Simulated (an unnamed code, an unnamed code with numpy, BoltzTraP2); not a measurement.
**Strain and the band edges of AgI (Iodargyrite)**

Aim: how do the band edges of AgI (Iodargyrite) move and split under small strains?

Program: the unnamed code. Level of theory: DFT PBE, scalar-relativistic, plane waves, PAW. Results are calculated unless marked as measured.

This is a report of a sequence of runs, with most program output left out.

The database entry behind the starting cell is an old determination (1935), so it need not match the best structure at ambient conditions.

**1. The starting structure**

The structure is hexagonal, space group P6_3mc (No. 186). Conventional cell: a = 4.590 Å, b = 4.590 Å, c = 7.520 Å, α = 90.00°, β = 90.00°, γ = 120.00°. Ag has 4 I at 2.78 to 2.82 Å nearest. Nearest to I lie 4 Ag at 2.78 to 2.82 Å. Farther neighbours and most contacts between anions are not listed.

Coordinates:

```cif
data_structure
_symmetry_space_group_name_H-M 'P6_3mc'
_symmetry_Int_Tables_number 186
_cell_length_a 4.5900
_cell_length_b 4.5900
_cell_length_c 7.5200
_cell_angle_alpha 90.000
_cell_angle_beta 90.000
_cell_angle_gamma 120.000
_cell_volume 137.21
loop_
_atom_site_label
_atom_site_type_symbol
_atom_site_symmetry_multiplicity
_atom_site_Wyckoff_symbol
_atom_site_fract_x
_atom_site_fract_y
_atom_site_fract_z
_atom_site_occupancy
Ag1 Ag 2 b 0.66667 0.33333 0.63000 1
I1 I 2 b 0.66667 0.33333 0.00000 1
```

**2. The cell as tabulated**

The cell keeps its given size, so that the results do not carry the functional's error in volume. The ions relax in it.

File input.yaml:

```yaml
crystal:
  lattice:
    - [4.59, 0.0, 0.0]
    - [-2.295, 3.975057, 0.0]
    - [0.0, 0.0, 7.52]
  atoms:
    - { symbol: Ag, position: [0.666667, 0.333333, 0.63] }
    - { symbol: Ag, position: [0.333333, 0.666667, 0.13] }
    - { symbol: I, position: [0.666667, 0.333333, 0.0] }
    - { symbol: I, position: [0.333333, 0.666667, 0.5] }
kpoints:
  mp_grid: { grid: [9, 9, 4] }
hamiltonian:
  xc: pbe
scf:
  occupations: { method: gaussian, width: 0.02 }
output:
  forces: true
  stress: true
  eigenvalues: true
  populations: true
  write_density: true
  write_potential: true
  elf: true
  volumetric_format: npy
relax:
  adjacent_minimum: "off"
  f_tol: 0.001
  max_steps: 60
```

On the command line:

```console
> dft run input.yaml --threads 2 --pin off --max-ram 5120MiB --backend cpu --events-out ev --progress --plain --runs-dir out
```

Run time: 12 s. Hardware: 2 threads of AMD EPYC 9R45, shared host; peak memory 0.56 GiB; 23 s of CPU time.

Relaxation path:

```tsv
step	energy less that of the first step (eV)	largest force component (eV/Å)
1	0.0000	0.0824
2	-0.0024	0.0139
3	-0.0025	0.0007
4	-0.0025	0.0006
```

The run keeps the 12 symmetry operations that it works with, so distortions that break them were not tested.

The atoms that moved most (Å):

```tsv
atom	dx	dy	dz	length
I4	0.000	0.000	0.016	0.016
Ag2	0.000	0.000	-0.016	0.016
Ag1	0.000	0.000	-0.016	0.016
I3	0.000	0.000	0.016	0.016
```

The relaxed structure:

```cif
data_structure
_symmetry_space_group_name_H-M 'P 1'
_symmetry_Int_Tables_number 1
_cell_length_a 4.5900
_cell_length_b 4.5900
_cell_length_c 7.5200
_cell_angle_alpha 90.000
_cell_angle_beta 90.000
_cell_angle_gamma 120.000
_cell_volume 137.21
loop_
_atom_site_label
_atom_site_type_symbol
_atom_site_fract_x
_atom_site_fract_y
_atom_site_fract_z
_atom_site_occupancy
Ag1 Ag 0.66667 0.33333 0.62793 1
Ag2 Ag 0.33333 0.66667 0.12793 1
I3 I 0.66667 0.33333 0.00207 1
I4 I 0.33333 0.66667 0.50207 1
```

Numbers from this step:

```
free energy                         : -30207.9664 eV
pressure                            : 1.814 GPa
energy per atom                     : -7551.9916 eV
volume per atom                     : 34.30 Å³
VBM k                               : 0, 0, 0
CBM k                               : 0, 0, 0
gap on the ground-state mesh        : 1.367 eV
direct gap on the ground-state mesh : 1.367 eV
```

The relaxation ends 0.6 meV an atom lower, with a largest force component of 6.4e-4 eV/Å.

**3. Curvature at the band edges**

Central differences along 13 directions give the curvature at each extremum. Two step lengths are used, which the caption names.

File input.yaml:

```yaml
crystal:
  lattice:
    - [4.590000229, 0.0, 0.0]
    - [-2.2950001145, 3.9750568017, 0.0]
    - [0.0, 0.0, 7.52]
  atoms:
    - { symbol: Ag, position: [0.6666666667, 0.3333333333, 0.627934231] }
    - { symbol: Ag, position: [0.3333333333, 0.6666666667, 0.127934231] }
    - { symbol: I, position: [0.6666666667, 0.3333333333, 0.002065769] }
    - { symbol: I, position: [0.3333333333, 0.6666666667, 0.502065769] }
kpoints:
  mp_grid: { grid: [9, 9, 4] }
hamiltonian:
  xc: pbe
scf:
  occupations: { method: gaussian, width: 0.01 }
  n_extra_bands: 10
output:
  eigenvalues: true
  eigenstates:
    kpoints:
      - [0.0, 0.0, 0.0]
      - [0.00584417, -0.002922085, 0.0]
      - [0.0, 0.0050612, 0.0]
      - [0.0, 0.0, 0.009574761]
      - [0.004132452, 0.001512582, 0.0]
      - [0.004132452, -0.005645035, 0.0]
      - [0.004132452, -0.002066226, 0.006770379]
      - [0.004132452, -0.002066226, -0.006770379]
      [... 98 more points cut here ...]
checkpoint:
  read: start.run
  write: ck
  compress: false
  write_wavefunctions: false
  write_every: 100000
```

Run time: 10 s. Hardware: 2 threads; peak memory 0.65 GiB.

This step gave:

```yaml
free_energy: -30207.9665 eV
gap: 1.367 eV
least_direct_gap_at_the_extrema: 1.367 eV
```

Principal masses from central differences at 0.008 and 0.03 1/Å; none where several bands meet, where no mass tensor could be fitted or where the gap at the point is too small for a parabola. Band extrema:

```tsv
band	point	k1	k2	k3	valleys in the zone	degeneracy	E - E_VBM (eV)	direct gap there (eV)	m1 (m_e)	m2 (m_e)	m3 (m_e)	DOS mass of one valley (m_e)	conductivity mass (m_e)	non-parabolicity (1/eV)
conduction	Γ	0	0	0	1	1	1.367	1.367	0.161	0.173	0.173	0.169	0.169	-
valence	Γ	0	0	0	1	2	0	1.367	-	-	-	-	-	-
```

The refined gap is 1.367 eV, within a few meV of the value on the ground-state mesh. Spin–orbit coupling is left out, and with these heavy atoms it can move the edges and change the masses.

**4. Strained cell: uniform, +0.5 %**

Uniform scaling of the cell gives the volume potentials and the stiffness against it.

The cell differs from the one that the last finished run ended in (a 4.590 → 4.613 Å, b 4.590 → 4.613 Å, c 7.520 → 7.558 Å).

File input.yaml:

```yaml
crystal:
  lattice:
    - [4.6129502301, 0.0, 0.0]
    - [-2.3064751151, 3.9949320857, 0.0]
    - [0.0, 0.0, 7.5576]
  atoms:
    - { symbol: Ag, position: [0.6666666667, 0.3333333333, 0.627934231] }
    - { symbol: Ag, position: [0.3333333333, 0.6666666667, 0.127934231] }
    - { symbol: I, position: [0.6666666667, 0.3333333333, 0.002065769] }
    - { symbol: I, position: [0.3333333333, 0.6666666667, 0.502065769] }
kpoints:
  mp_grid: { grid: [6, 6, 4] }
hamiltonian:
  xc: pbe
scf:
  occupations: { method: gaussian, width: 0.01 }
  n_extra_bands: 8
output:
  forces: true
  stress: true
  eigenvalues: true
  eigenstates: { kpoints: [[0.0, 0.0, 0.0], [0.0, 0.0, 0.0]] }
  write_potential: true
  volumetric_format: npy
relax:
  adjacent_minimum: "off"
  f_tol: 0.002
  max_steps: 30
```

It took 3.6 s on 2 threads; peak memory 0.49 GiB; 7 s of CPU time.

No atom moved by 0.005 Å in the relaxation.

From the run's Fermi level; bands 1 to 36 are filled. Levels at the listed points:

```tsv
k1	k2	k3	band 34 (eV)	band 35 (eV)	band 36 (eV)	band 37 (eV)	band 38 (eV)	band 39 (eV)
0	0	0	-0.7479	-0.683	-0.683	0.683	1.974	5.114
0	0	0	-0.7479	-0.683	-0.683	0.683	1.974	5.114
```

The pressure is 1.31 GPa.

**5. Strained cell: uniform, -0.5 %**

The opposite sign, so that central differences cancel the even orders.

The cell differs from the one that the last finished run ended in (a 4.613 → 4.567 Å, b 4.613 → 4.567 Å, c 7.558 → 7.482 Å).

input.yaml: that of step 4 with these lines changed.

```diff
@@ -2,5 +2,5 @@
   lattice:
-    - [4.6129502301, 0.0, 0.0]
-    - [-2.3064751151, 3.9949320857, 0.0]
-    - [0.0, 0.0, 7.5576]
+    - [4.5670502278, 0.0, 0.0]
+    - [-2.2835251139, 3.9551815177, 0.0]
+    - [0.0, 0.0, 7.4824]
   atoms:
```

It took 3.5 s on 2 threads; peak memory 0.49 GiB.

Hardly anything moved in the relaxation; the energy changed by under 0.2 meV an atom.

From the run's Fermi level; bands 1 to 36 are filled. Levels at the listed points:

```tsv
k1	k2	k3	band 34 (eV)	band 35 (eV)	band 36 (eV)	band 37 (eV)	band 38 (eV)	band 39 (eV)
0	0	0	-0.7544	-0.6839	-0.6839	0.6838	1.954	5.064
0	0	0	-0.7544	-0.6839	-0.6839	0.6838	1.954	5.064
```

The pressure is 2.37 GPa.

**6. Strained cell: along x, +0.5 %**

A stretch along x gives the potentials and stresses for that axis.

The cell differs from the one that the last finished run ended in (a 4.567 → 4.613 Å, b 4.567 → 4.596 Å, c 7.482 → 7.520 Å).

input.yaml: that of step 5 with these lines changed.

```diff
@@ -2,5 +2,5 @@
   lattice:
-    - [4.5670502278, 0.0, 0.0]
-    - [-2.2835251139, 3.9551815177, 0.0]
-    - [0.0, 0.0, 7.4824]
+    - [4.6129502301, 0.0, 0.0]
+    - [-2.3064751151, 3.9750568017, 0.0]
+    - [0.0, 0.0, 7.52]
   atoms:
```

Wall time 9.4 s (2 threads); peak memory 0.56 GiB; 18 s of CPU time.

The steps of the relaxation:

```tsv
step	energy less that of the first step (eV)	largest force component (eV/Å)
1	0.0000	0.0221
2	-0.0002	0.0026
3	-0.0002	0.0001
```

The run keeps the 4 symmetry operations that it works with, so distortions that break them were not tested.

Final coordinates:

```xyz
4
Lattice="4.6130 0.0000 0.0000 -2.3065 3.9751 0.0000 0.0000 0.0000 7.5200" Properties=species:S:1:pos:R:3 pbc="T T T"
Ag    2.3065    1.3240    4.7194
Ag    0.0000    2.6511    0.9594
I     2.3065    1.3328    0.0182
I     0.0000    2.6422    3.7782
```

From the run's Fermi level; bands 1 to 36 are filled. Levels at the listed points:

```tsv
k1	k2	k3	band 34 (eV)	band 35 (eV)	band 36 (eV)	band 37 (eV)	band 38 (eV)	band 39 (eV)
0	0	0	-0.7517	-0.6896	-0.6822	0.6822	1.951	5.066
0	0	0	-0.7517	-0.6896	-0.6822	0.6822	1.951	5.066
```

First to last step the energy falls by 0.000 eV; the largest move, 0.008 Å, is that of I3 and 1 other atom alike.

**7. Strained cell: along x, -0.5 %**

The same strain reversed: the difference of the two runs gives the linear term.

The cell differs from the one that the last finished run ended in (a 4.613 → 4.567 Å, b 4.596 → 4.584 Å, γ 120.1 → 119.9°).

input.yaml: that of step 6 with these lines changed.

```diff
@@ -2,4 +2,4 @@
   lattice:
-    - [4.6129502301, 0.0, 0.0]
-    - [-2.3064751151, 3.9750568017, 0.0]
+    - [4.5670502278, 0.0, 0.0]
+    - [-2.2835251139, 3.9750568017, 0.0]
     - [0.0, 0.0, 7.52]
```

It took 9.5 s on 2 threads; peak memory 0.56 GiB.

The steps of the relaxation:

```tsv
step	energy less that of the first step (eV)	largest force component (eV/Å)
1	0.0000	0.0235
2	-0.0002	0.0025
3	-0.0002	0.0004
```

Forces are held to the 4 operations that the run works with; a distortion that breaks them can't arise in this run.

Final coordinates:

```
Ag I
1.0
     4.56705    0.00000    0.00000
    -2.28353    3.97506    0.00000
     0.00000    0.00000    7.52000
Ag I
2 2
Direct
  0.66678 0.33356 0.62830
  0.33322 0.66644 0.12830
  0.66568 0.33136 0.00170
  0.33432 0.66864 0.50170
```

From the run's Fermi level; bands 1 to 36 are filled. Levels at the listed points:

```tsv
k1	k2	k3	band 34 (eV)	band 35 (eV)	band 36 (eV)	band 37 (eV)	band 38 (eV)	band 39 (eV)
0	0	0	-0.7537	-0.6883	-0.6808	0.6808	1.975	5.068
0	0	0	-0.7537	-0.6883	-0.6808	0.6808	1.975	5.068
```

**8. Strained cell: along z, +0.5 %**

A stretch along z gives the potentials and stresses for that axis.

The cell differs from the one that the last finished run ended in (a 4.567 → 4.590 Å, c 7.520 → 7.558 Å; other edges change by under 0.2 %).

input.yaml: that of step 7 with these lines changed.

```diff
@@ -2,5 +2,5 @@
   lattice:
-    - [4.5670502278, 0.0, 0.0]
-    - [-2.2835251139, 3.9750568017, 0.0]
-    - [0.0, 0.0, 7.52]
+    - [4.590000229, 0.0, 0.0]
+    - [-2.2950001145, 3.9750568017, 0.0]
+    - [0.0, 0.0, 7.5576]
   atoms:
```

The job ended after 5.9 s (2 threads; peak memory 0.47 GiB; 11 s of CPU time).

From the run's Fermi level; bands 1 to 36 are filled. Levels at the listed points:

```tsv
k1	k2	k3	band 34 (eV)	band 35 (eV)	band 36 (eV)	band 37 (eV)	band 38 (eV)	band 39 (eV)
0	0	0	-0.7502	-0.6815	-0.6815	0.6815	1.999	5.117
0	0	0	-0.7502	-0.6815	-0.6815	0.6815	1.999	5.117
```

**9. Strained cell: along z, -0.5 %**

The cell differs from the one that the last finished run ended in (c 7.558 → 7.482 Å).

input.yaml: that of step 8 with these lines changed.

```diff
@@ -4,3 +4,3 @@
     - [-2.2950001145, 3.9750568017, 0.0]
-    - [0.0, 0.0, 7.5576]
+    - [0.0, 0.0, 7.4824]
   atoms:
```

The job ended after 5.4 s (2 threads; peak memory 0.5 GiB).

From the run's Fermi level; bands 1 to 36 are filled. Levels at the listed points:

```tsv
k1	k2	k3	band 34 (eV)	band 35 (eV)	band 36 (eV)	band 37 (eV)	band 38 (eV)	band 39 (eV)
0	0	0	-0.7525	-0.6852	-0.6852	0.6852	1.93	5.062
0	0	0	-0.7525	-0.6852	-0.6852	0.6852	1.93	5.062
```

**10. Deformation potentials**

Levels of different cells share no zero. Differences between bands need none; single edges are taken against the potential at the nuclei and a deep semicore band.

This step: DFT PBE, scalar-relativistic, plane waves, PAW (unnamed code with numpy post-processing).

This step gave:

```
modulus for uniform scaling (Voigt)     : 35.3 GPa
conduction volume potential             : -4.171 eV, from the deepest semicore band
valence volume potential                : -4.113 eV, from the deepest semicore band
longitudinal constants                  : 41.2, 41.2, 46.8 GPa, along x, y and z of the run's Cartesian frame, ions relaxed
bulk modulus                            : 35.2 GPa
volume deformation potential of the gap : -0.058 eV, dE_gap/dlnV
pressure coefficient of the gap         : 1.6 meV/GPa
```

Central differences at +-0.005; hydro per unit volume strain; mean over a degenerate set; potential at the nuclei: smooth potential under a Gaussian of 0.2 Å, mean over atoms; neither reference gives absolute potentials; axial rows are left out, since a level close to the edge can cross it under strain. Deformation, by row:

```tsv
strain	band	point	kx (Å⁻¹)	ky (Å⁻¹)	kz (Å⁻¹)	dE/d(strain), from the electrostatic potential at the nuclei (eV)	the same from the deepest semicore band (eV)	lowest branch less the mean (eV)	highest branch less the mean (eV)
hydro	conduction	Γ	0	0	0	-3.874	-4.171	-	-
hydro	valence	Γ	0	0	0	-3.817	-4.113	0	0
```

One per cent more volume, by uniform scaling, moves the gap of 1.37 eV by -1 meV.

**11. Summary of results**

- modulus for uniform scaling (Voigt): 35.3 GPa
- conduction volume potential: -4.171 eV, from the deepest semicore band
- valence volume potential: -4.113 eV, from the deepest semicore band
- longitudinal constants: 41.2, 41.2, 46.8 GPa, along x, y and z of the run's Cartesian frame, ions relaxed
- bulk modulus: 35.2 GPa
- volume deformation potential of the gap: -0.058 eV, dE_gap/dlnV
- pressure coefficient of the gap: 1.6 meV/GPa

What this shows: The gap changes by -0.06 eV per unit of uniform volume strain, and by 2 meV per GPa of hydrostatic pressure. The gap hardly moves with uniform scaling of the cell. Differences between bands need no reference. Shifts of a single edge depend on the reference, and neither one used here is absolute. Spin–orbit coupling is left out, which can shift and split bands of the heavier elements. The cell is held at the given size, where this functional leaves a pressure of 1.8 GPa; gaps, masses and elastic constants belong to that cell.

[Launcher and loader lines and one remark on files are left out of these logs.]

[Logs are printed without paths, hosts, clocks, repeated set-up lines and the standing remarks that a program may print on its own settings, such as how far it seeks lower states.]

[Hosts, paths, dates, database ids (printed as entryN), source tags and the programs' standing remarks are cut or masked in the printed files.]
